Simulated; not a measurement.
In doubt: masses and optical values from hybrid runs of this build are listed as unsure, which bears on the screening that GW takes from such a start.

Rows from a G0W0 calculation on RbCaH3 (Pm-3m) (G0W0 on HSE06, plane waves, PAW; 4×4×4 mesh, 603 empty bands, screening to 200 eV), in eV. Spin-orbit coupling is left out.

```tsv
row	Σx	Σc	Vxc	Z
A	-5.64	-4.35	-11.13	0.81
B	-14.70	1.68	-11.80	0.79
C	-4.85	-3.95	-9.77	0.83
D	-3.24	-3.35	-7.12	0.84
E	-14.99	1.74	-11.94	0.80
F	-3.95	-3.26	-7.84	0.85
```

Q: Which rows are filled states and which are empty ones, and how can one tell?

Filled: B and E. Empty: A, C, D and F. The sign of Σc tells: for a filled state bare exchange, which holds its interaction with itself, lies below Vxc (Σx − Vxc is -2.9 eV or lower here) and screening gives part back as a positive Σc. For an empty state Σx lies above Vxc (+3.9 eV or more) and the Coulomb hole leaves Σc negative.

The run (G0W0, HSE06, RbCaH3, 5 atoms, k-mesh 4×4×4, cutoff 420 eV, 603 empty bands, screening cutoff 200 eV, contour deformation) took 32 s on 1 × NVIDIA H100 80GB HBM3 (shared by up to 3 runs) with 3 threads of AMD EPYC 7R13 (Zen 3), shared host.

[Paths, hosts, dates, memory and timing lines, banners, echoed tables and standing remarks are left out of the program output.]

[Logs are printed without paths, hosts, clocks, repeated set-up lines and the standing remarks that a program may print on its own settings, such as how far it seeks lower states.]

[Runs of the session that timed out or met a known fault of the program may be left out.]

[Cells called generated may have been cut or substituted from an entry of the Crystallography Open Database or the Materials Project.]

[Hosts, paths, dates, database ids (printed as entryN), source tags and the programs' standing remarks are cut or masked in the printed files.]
